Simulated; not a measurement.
# The AlP/GaP superlattice along [001]: levels across the interface

Wanted: how the levels line up in the AlP/GaP superlattice along [001].

Method: DFT, LDA, plane-wave PAW, default files, scalar-relativistic.

This is a report of a sequence of runs, with most program output left out.

## 1. Starting point

The cell holds 16 atoms: 4 Al, 8 P and 4 Ga. Its edges and angles: a = 3.854 Å, b = 3.854 Å, c = 21.494 Å, α = 90.0°, β = 90.0°, γ = 90.0°. It derives from AlP and GaP. How the cell was made: superlattice; lower half AlP; upper half GaP; 8 atomic planes a side; in-plane lattice 5.4505 Å as the cubic edge. The structure's axis is c.

## 2. Bands by layer

The main run: states along the in-plane path, weighed by the side they lie on, with the projected DOS and the planar potential.

input.yaml reads:

```yaml
crystal:
  lattice:
    - [3.8540855109, 0.0, 0.0]
    - [0.0, 3.8540855109, 0.0]
    - [0.0, 0.0, 21.4944118097]
  atoms:
    - { symbol: Al, position: [0.0, 0.0, -0.0013174373] }
    - { symbol: P, position: [0.5, 0.0, 0.0615917122] }
    - { symbol: Al, position: [0.5, 0.5, 0.1245529457] }
    - { symbol: P, position: [0.0, 0.5, 0.187524078] }
    - { symbol: Al, position: [0.0, 0.0, 0.2504952104] }
    - { symbol: P, position: [0.5, 0.0, 0.3134564439] }
    - { symbol: Al, position: [0.5, 0.5, 0.3763655933] }
    - { symbol: P, position: [0.0, 0.5, 0.4390752723] }
    - { symbol: Ga, position: [0.0, 0.0, 0.5013880838] }
    - { symbol: P, position: [0.5, 0.0, 0.5634678063] }
    - { symbol: Ga, position: [0.5, 0.5, 0.6254865015] }
    - { symbol: P, position: [0.0, 0.5, 0.687524078] }
    - { symbol: Ga, position: [0.0, 0.0, 0.7495616546] }
    - { symbol: P, position: [0.5, 0.0, 0.8115803498] }
    - { symbol: Ga, position: [0.5, 0.5, 0.8736600722] }
    - { symbol: P, position: [0.0, 0.5, 0.9359728838] }
kpoints:
  mp_grid: { grid: [6, 6, 2] }
scf:
  occupations: { method: fermi_dirac, width: 0.02 }
  n_extra_bands: 17
hamiltonian:
  xc: lda
  pseudopotentials: { kind: paw }
output:
  forces: true
  stress: true
  write_potential: true
  volumetric_format: []
  dos:
    projected: true
    de: 0.05
    e_range: [-30, 12]
    nscf_kmesh: { grid: [10, 10, 2] }
    method: { smearing: { sigma: 0.1, scheme: gaussian } }
  eigenstates:
    kpoints:
      - [0.5, 0.5, 0.0]
      - [0.46428571, 0.46428571, 0.0]
      - [0.42857143, 0.42857143, 0.0]
      - [0.39285714, 0.39285714, 0.0]
      - [0.35714286, 0.35714286, 0.0]
      - [0.32142857, 0.32142857, 0.0]
      # [... 26 more points ...]
      - [0.5, 0.4, 0.0]
      - [0.5, 0.45, 0.0]
    e_range: [-8.0, 6.0]
    unfold:
      supercell_matrix: [[1, 0, 0], [0, 1, 0], [0, 0, 1]]
      layers: { axis: 3, edges: [0.12752, 0.31002, 0.62753, 0.81002] }
```

The run is started by

```sh
dft run input.yaml --threads 2 --pin off --max-ram 8192MiB --backend cpu --events-out ev --progress --plain --runs-dir out
```

It took 85 s on 2 threads of Intel Xeon at 2.80GHz (Skylake/Cascade Lake), shared host; peak memory 0.91 GiB; 2.7 min of CPU time.

Numbers from this step:

```
free energy                                    : -22695.1747 eV
Fermi energy                                   : 6.713 eV
symmetry operations                            : 8
pressure                                       : -0.5738 GPa
gap on the k-mesh                              : 1.197 eV
zero of energy                                 : valence-band maximum
share of occupied states in no projected shell : 0.0041 of the occupied states in the window
```

A(k,E), total over k along the path and E. Zero: valence-band maximum.

Values in eV⁻¹, 12 rows by 16 columns, each cell a mean:
```
 3.3  4.2  5.5  6.3  7.5  6.2  6.3  5.3  3.2  1.6  2.0  3.6  4.9  4.1  3.2  3.4
 5.0  5.0  4.1  1.7  2.3  5.7  4.5  5.4  4.8  6.1  5.1  3.7  4.0  5.4  5.3  5.0
 3.7  3.1  1.4  0.3  0.2  2.3  4.5  3.5  2.1  0.9  1.6  1.5  0.2  0.8  2.9  3.7
 0.5  0.2  0.1  0.1  0.2  0.3  0.9  0.5  0.3  0.2  0.2  0.2  0.1  0.1  0.2  0.5
 0.1  0.1  0.1  0.3  2.0  4.0  4.4  4.4  3.6  1.8  0.6  0.4  0.2  0.1  0.1  0.1
 0.2  0.2  1.4  4.9  5.1  5.2  5.3  4.5  5.2  7.6  9.8  9.4  4.6  0.8  0.2  0.2
 2.5  5.8  7.1  5.0  4.6  6.2  7.5  7.3  5.4  4.2  3.3  4.6  7.3  7.2  5.1  2.4
11.3  6.7  3.9  4.1  6.6  4.6  3.8  4.1  4.0  2.7  2.1  2.1  4.3  7.7  8.1 11.3
 2.8  4.1  4.9  5.5  2.6  2.0  0.9  1.8  2.4  2.7  1.6  0.4  0.4  1.1  3.4  2.7
 0.7  2.1  3.5  2.8  2.0  1.5  1.7  1.5  2.0  2.0  2.2  2.2  2.2  2.3  1.3  0.7
 3.8  3.5  2.8  2.1  1.7  1.1  0.7  1.0  1.9  3.1  3.7  4.1  4.2  4.4  3.9  3.8
 3.9  2.9  1.5  0.9  0.7  0.7  0.7  0.7  0.7  1.1  2.0  2.1  1.9  1.8  3.4  3.9
```
Columns: k along the path (Å⁻¹) from 0 to 2.78; rows upwards: E (eV) from -7.10 to 3.96.

A(k,E), AlP middle over k along the path and E. Zero: valence-band maximum.

Ten even steps from '_' (0.01 eV⁻¹) to '@' (2.47 eV⁻¹), each cell a mean:
```
____::::----..==##==**==********--..--..........__::++--::--::--==____
====::::--==**++::--====..::::::--**--::..__..==++**++====::..__..====
--::::----==::__....::--==::..::==::..::==++++--::....--++--::::..::--
::--==----::....______::::======::..::--::....____..______++##==++==::
::::----....__________..::..::::::::..______________________..==--::::
--::..____________________::::::..______________________________..----
______________________________________________________________________
____________________________..________________________________________
__________________....::--::..::::::::..______________________________
______________..------::++++++++++==============--::..________________
__________..--++==--==**----==--::----++++##%%##%%@@##==::____________
______..==##++::::--::..++**++****==++==++--::----::==****##==________
==++**@@**::--++--==++##++******++++::::__....::::--==++==--**@@%%++==
@@%%%%++==::..__----++==::......--==--::::::::..______::####--==++##@@
++++--..::--==**++**::__..::::::....::::::____..::......__::**++++**++
..::--==========--__..::..______::::..--..::..________________..::::..
__________--::....::::______________::__::......______________________
______::==--::----..................__--..::....====--====::..________
**##%%##++==--::::::::............::::::++==++++----==++**##@@@@@@##**
--::..____________________________________..::::----::....______..::--
______________________________________________________________________
______________________________________________________________________
```
Columns: k along the path (Å⁻¹) from 0 to 2.78; rows upwards: E (eV) from -7.10 to 3.96.

A(k,E), GaP middle over k along the path and E. Zero: valence-band maximum.

Values in eV⁻¹, 12 rows by 16 columns, each cell a mean:
```
0.60 0.80 1.08 1.10 1.62 1.11 1.12 0.95 0.42 0.16 0.16 0.28 0.71 0.78 0.62 0.63
0.96 0.95 0.65 0.30 0.41 1.26 0.92 1.11 0.96 1.05 0.81 0.71 0.78 0.97 1.06 0.96
0.56 0.40 0.21 0.06 0.03 0.39 0.93 0.64 0.32 0.16 0.37 0.35 0.04 0.09 0.35 0.56
0.06 0.03 0.02 0.02 0.03 0.06 0.12 0.08 0.05 0.04 0.03 0.03 0.02 0.02 0.03 0.06
0.02 0.02 0.03 0.07 0.49 0.91 1.00 1.01 0.83 0.43 0.13 0.08 0.04 0.02 0.02 0.02
0.03 0.04 0.28 0.94 0.85 0.77 0.78 0.63 0.78 1.27 1.74 1.70 0.86 0.16 0.04 0.03
0.39 0.97 1.26 0.85 0.75 1.00 1.14 1.16 0.91 0.72 0.56 0.77 1.20 1.28 0.85 0.37
2.13 1.28 0.69 0.67 1.18 0.93 0.87 0.86 0.74 0.47 0.36 0.36 0.78 1.27 1.45 2.12
0.54 0.78 0.86 1.02 0.49 0.35 0.16 0.33 0.44 0.47 0.26 0.07 0.06 0.23 0.69 0.52
0.04 0.07 0.39 0.37 0.26 0.20 0.24 0.22 0.30 0.31 0.32 0.24 0.18 0.09 0.05 0.04
0.09 0.50 0.57 0.42 0.38 0.25 0.16 0.22 0.40 0.55 0.57 0.74 0.82 0.91 0.32 0.09
1.40 1.00 0.57 0.37 0.24 0.21 0.22 0.22 0.26 0.44 0.76 0.75 0.71 0.68 1.25 1.41
```
Columns: k along the path (Å⁻¹) from 0 to 2.78; rows upwards: E (eV) from -7.10 to 3.96.

Peaks of A(k,E) at the labelled points: for each region the eleven nearest the zero at most, each over 6 % of that point's highest, less those above the energy where the solved bands run out; weight and spread sum the levels within three half widths or 0.3 eV, so near peaks share levels. Peaks of the spectral function, the first 40 of 87 rows:

```csv
point,weight on,E (eV),A (1/eV),weight near the peak,rms spread of levels (eV)
M,total,-3.56,9.564,4,0.119
M,total,-3.32,10.92,8,0.211
M,total,-3.04,23.4,10,0.137
M,total,-2.98,23.09,8,0.054
M,total,-2.5,16.69,4,0.003
M,total,1.34,7.76,2,0.02
M,total,1.94,8.451,2,0
M,total,2.56,12.18,4,0.059
M,total,3.16,16.02,4,0.006
M,AlP middle,-5.44,2.853,1.436,0.103
M,AlP middle,-3.56,1.759,0.58,0.113
M,AlP middle,-3.32,1.327,1.231,0.225
M,AlP middle,-2.96,4.316,1.47,0.057
M,AlP middle,-2.5,3.552,0.858,0.003
M,AlP middle,1.34,2.11,0.548,0.019
M,AlP middle,1.94,1.389,0.324,0
M,AlP middle,2.56,2.119,0.657,0.054
M,AlP middle,3.16,3.079,0.767,0.006
M,GaP middle,-6.68,3.944,1.46,0.057
M,GaP middle,-3.56,1.728,0.905,0.116
M,GaP middle,-3.32,2.775,1.717,0.196
M,GaP middle,-3.04,4.415,1.998,0.148
M,GaP middle,-2.5,2.529,0.599,0.003
M,GaP middle,1.34,0.809,0.201,0.019
M,GaP middle,1.94,1.641,0.393,0
M,GaP middle,2.58,2.569,0.778,0.047
M,GaP middle,3.14,2.899,0.721,0.006
Γ,total,-2.62,9.419,6,0.136
Γ,total,-2.34,16.44,6,0.136
Γ,total,-1.66,16.92,6,0.121
Γ,total,-1.4,9.723,6,0.121
Γ,total,-0.7,14.08,4,0.033
Γ,total,-0.02,11.49,3,0.021
Γ,total,1.22,4.773,2,0.136
Γ,total,1.56,6.632,2,0.049
Γ,total,1.86,5.445,4,0.238
Γ,total,2.16,10.21,5,0.189
Γ,total,2.44,7.016,5,0.158
Γ,AlP middle,-2.62,0.788,1.069,0.093
Γ,AlP middle,-2.32,3.83,0.952,0.008
```

The DOS has structure finer than the step of the table below, so its rows give means over 0.5 eV, whole bins alone (the curve runs from -16.4 to 3.67 eV). Peaks (eV: height): total -14.53: 147; P 3p -5.43: 5.60, -3.53: 5.88, -2.13: 8.94, -1.53: 9.51; P 3s -14.63: 1.14, -9.93: 6.23, -9.53: 6.62, 2.87: 1.48; Ga 4p -9.53: 1.66, -2.13: 1.88, -1.53: 1.69, 2.77: 1.83; Al 3p -9.63: 1.72, -2.13: 1.85, 2.87: 2.09, 3.37: 2.29.

Table of DOS by E, zero at the valence-band maximum; means over each step; 7 of 8 lines; values in states/eV/cell:

```csv
E (eV),total,P 3p,P 3s,Ga 4p,Al 3p,Ga 4s,Al 3s
-15.5,0,0,0,0,0,0,0
-15.0,1.73,0.00395,0.0458,0.00943,4.8e-4,0.00195,1.9e-4
-14.5,77.4,0.331,0.421,0.0930,0.0137,0.0225,0.00377
-14.0,0.876,0.00173,7.0e-5,1.8e-4,3.2e-5,1.6e-5,0
-13.5,0,0,0,0,0,0,0
-13.0,0,0,0,0,0,0,0
-12.5,0.188,0.00291,0.0892,0.0109,0.00389,0.0727,0.00645
-12.0,1.20,0.0349,0.545,0.135,0.0421,0.334,0.0951
-11.5,2.72,0.106,1.23,0.344,0.220,0.449,0.326
-11.0,4.18,0.181,1.96,0.538,0.493,0.522,0.411
-10.5,6.64,0.256,3.41,0.808,0.898,0.655,0.482
-10.0,9.65,0.258,5.53,1.12,1.49,0.531,0.526
-9.5,7.31,0.0813,4.60,1.11,1.07,0.151,0.124
-9.0,0.108,2.8e-4,0.0701,0.0234,0.00981,4.4e-4,4.3e-4
-8.5,0,0,0,0,0,0,0
-8.0,0,0,0,0,0,0,0
-7.5,0,0,0,0,0,0,0
-7.0,0.103,0.0472,4.6e-4,4.5e-4,1.4e-4,0.0536,1.6e-4
-6.5,5.25,2.33,0.225,0.409,0.0945,2.08,0.0623
-6.0,4.84,2.18,0.318,0.392,0.183,1.51,0.210
-5.5,7.81,4.10,0.397,0.303,0.516,0.626,1.81
-5.0,5.23,2.76,0.460,0.208,0.376,0.319,1.06
-4.5,2.84,1.48,0.379,0.139,0.183,0.248,0.375
-4.0,3.95,2.24,0.276,0.567,0.443,0.180,0.202
-3.5,8.76,5.22,0.309,1.43,1.21,0.225,0.283
-3.0,8.88,5.40,0.287,1.40,1.20,0.241,0.267
-2.5,11.7,7.52,0.239,1.72,1.69,0.194,0.241
-2.0,11.9,8.02,0.173,1.64,1.64,0.141,0.163
-1.5,11.6,8.26,0.124,1.46,1.38,0.104,0.114
-1.0,8.68,6.57,0.0604,1.03,0.795,0.0485,0.0458
-0.5,3.62,2.89,0.0167,0.411,0.207,0.0128,0.0143
0.0,0.829,0.696,0.00257,0.0790,0.0289,0.00170,0.00185
0.5,1.7e-4,1.5e-4,0,1.3e-5,4.3e-6,0,0
1.0,0.0374,7.2e-4,0.00905,0.00353,0.0186,9.6e-4,3.7e-4
1.5,0.978,0.0820,0.195,0.139,0.361,0.0463,0.0294
2.0,3.67,0.558,0.570,0.606,0.802,0.403,0.219
2.5,8.32,1.64,1.12,1.31,1.35,1.15,0.536
3.0,11.1,2.37,1.35,1.53,1.85,1.32,1.01
```

Sums over each group's atoms; a table of it gives point samples, which can step over narrow peaks. DOS of the group against E, zero at the valence-band maximum; 7 of 16 lines; values in states/eV:

```csv
E (eV),other atoms: P 3p,other atoms: P 3s,other atoms: Ga 4p,other atoms: Al 3p,AlP middle: P 3p,GaP middle: P 3p,other atoms: Ga 4s
-13,0,0,0,0,0,0,0
-12,0.0292,0.506,0.114,0.0382,7.2e-4,0.0125,0.309
-11,0.146,1.52,0.431,0.387,0.0183,0.0300,0.426
-10,0.205,4.28,0.929,1.11,0.0273,0.0428,0.404
-9,3.4e-5,0.0101,0.00331,0.00148,2.7e-6,2.4e-6,4.5e-5
-8,0,0,0,0,0,0,0
-7,0.00407,0,8.0e-6,5.0e-6,2.3e-6,0.00145,0.00464
-6,2.26,0.299,0.389,0.223,0.0540,0.322,1.45
-5,2.11,0.375,0.170,0.294,0.468,0.161,0.220
-4,1.21,0.152,0.320,0.244,0.200,0.218,0.101
-3,4.06,0.201,1.09,0.887,0.647,0.693,0.180
-2,5.94,0.118,1.25,1.22,1.09,0.907,0.0891
-1,5.15,0.0444,0.796,0.632,0.936,0.764,0.0336
0,0.385,0.00141,0.0415,0.0162,0.0227,0.112,0.00105
1,2.2e-4,0.00194,7.4e-4,0.00418,0,2.3e-5,3.2e-4
2,0.410,0.437,0.435,0.619,0.0476,0.0710,0.342
3,1.79,1.04,1.16,1.30,0.185,0.446,1.07
```

Simulated valence spectra by photon energy, shown to 13 eV, since a deeper line would dwarf them at some energies; the 100 % can be that line's tail at the edge; this run's widths, added to any smearing of the DOS itself: Gaussian 0.15 eV, Lorentzian 0.05 eV plus 0.08 an eV of depth. Table of intensity by binding energy, zero at the valence-band maximum; values in % of the maximum within 13 eV:

```csv
binding energy (eV),21.2 eV,40.8 eV,100 eV,1486.7 eV,8047.8 eV
-1.0,1.33,1.76,2.16,1.79,0.813
-0.5,2.05,2.39,2.76,2.18,0.993
0.0,10.5,8.61,8.91,5.34,1.89
0.5,36.7,28.1,27.4,15.1,4.97
1.0,79.3,61.7,57.6,31.6,11.0
1.5,98.0,79.2,71.1,40.9,16.6
2.0,95.9,80.1,69.6,42.6,19.6
2.5,90.0,78.1,65.6,43.5,23.3
3.0,69.4,63.4,51.6,38.2,24.1
3.5,62.3,58.9,47.2,36.7,24.4
4.0,34.2,37.4,28.9,26.1,20.7
4.5,25.2,35.3,25.2,26.7,25.1
5.0,35.1,50.9,34.5,36.7,34.9
5.5,41.7,59.9,40.5,44.9,46.6
6.0,29.5,42.8,31.3,43.1,57.8
6.5,22.1,33.0,25.6,38.1,54.9
7.0,7.34,13.8,12.4,16.4,18.7
7.5,3.83,10.3,10.1,12.5,10.8
8.0,3.17,11.7,11.0,14.0,11.0
8.5,3.81,17.3,14.2,19.8,16.1
9.0,7.07,35.2,23.1,37.3,33.6
9.5,15.6,80.3,44.3,80.5,78.7
10.0,19.1,99.6,54.6,99.8,99.8
10.5,15.7,82.8,50.3,86.6,84.7
11.0,9.93,61.5,45.0,69.3,62.7
11.5,-,45.9,44.4,58.5,45.1
12.0,-,35.2,49.9,54.1,30.2
12.5,-,31.7,66.4,60.3,19.0
```

Maxima picked by a test of local sharpness, so broad peaks and shoulders can be missing; peaks within 0.45 eV of a curve's cut are left out. Valence peaks, by row:

```csv
photon energy (eV),binding energy (eV),height (% of the maximum within 13 eV),main shell,its share (%)
21.2,9.954,19.17,P 3s,39.72
21.2,5.354,43.92,P 3p,76.97
21.2,3.454,62.82,P 3p,76.37
21.2,2.154,99.1,P 3p,80.95
21.2,1.554,100,P 3p,83.48
40.8,14.5,230.5,Ga 3d,97.58
40.8,9.954,100,P 3s,77.48
40.8,5.354,63.11,P 3p,38.84
40.8,3.454,59.21,P 3p,58.74
40.8,2.204,84.24,P 3p,68.55
40.8,1.604,81.34,P 3p,74.14
100,14.5,703.9,Ga 3d,99.62
100,10,54.72,P 3s,55.98
100,6.154,31.66,P 3p,54.11
100,5.354,42.2,P 3p,59.62
100,2.154,72.15,P 3p,82.72
100,1.554,72.54,P 3p,85.63
1487,14.5,556.8,Ga 3d,99.1
1487,9.954,100,P 3s,72.89
1487,6.254,46.52,Ga 4s,53.49
1487,5.404,45.58,Al 3s,27.25
1487,3.504,36.79,P 3p,38.23
1487,2.204,45.6,P 3p,51.5
1487,1.604,42.06,P 3p,58.31
8048,14.5,50.1,Ga 3d,88.92
8048,9.954,100,P 3s,80.36
8048,6.254,67.11,Ga 4s,81.56
8048,3.554,24.53,Ga 4s,35.18
8048,3.104,24.43,Ga 4s,35.88
```

The planar mean, electrostatic potential oscillates, so the rows of the table below give means over windows of 1 Å about each position, cut where the curve ends. Its maxima inside the range that stand out by 2 % of the span (Å: eV): 2.7: -1.45, 5.4: -1.45, 8.1: -1.45, 10.3: -2.35, 13.9: -2.38, 15.7: -2.38, 19.3: -2.35. Its minima: 1.3: -5.98, 4.0: -5.98, 6.7: -5.98, 9.4: -5.94, 12.1: -5.93, 14.8: -5.93, 17.5: -5.93, 20.2: -5.94.

From the valence-band maximum. Table of planar mean, electrostatic potential by z; means over each step:

z (Å), planar mean, electrostatic potential (eV) and a bar from the least value:
```
        0      -1.72 ##############################
        1      -4.45 #####
        2      -3.05 ##################
        3      -1.97 ############################
        4      -5.05 
        5      -2.09 ###########################
        6      -2.82 ####################
        7      -4.64 ####
        8      -1.71 ##############################
        9      -4.04 #########
       10      -3.64 #############
       11      -2.47 #######################
       12      -4.96 #
       13      -2.78 ####################
       14      -3.02 ##################
       15      -4.76 ###
       16      -2.43 #######################
       17      -4.09 #########
       18      -3.71 ############
       19      -2.45 #######################
       20      -4.94 #
       21      -2.51 #######################
```

(Part 1 of 2 ends here.)

[Logs are printed without paths, hosts, clocks, repeated set-up lines and the standing remarks that a program may print on its own settings, such as how far it seeks lower states.]

[Hosts, paths, dates, database ids (printed as entryN), source tags and the programs' standing remarks are cut or masked in the printed files.]

[Maps of the electrostatic potential energy from the program leave out the sawtooth potential of an applied field or a dipole correction, so their vacuum need not be flat; work functions include it.]
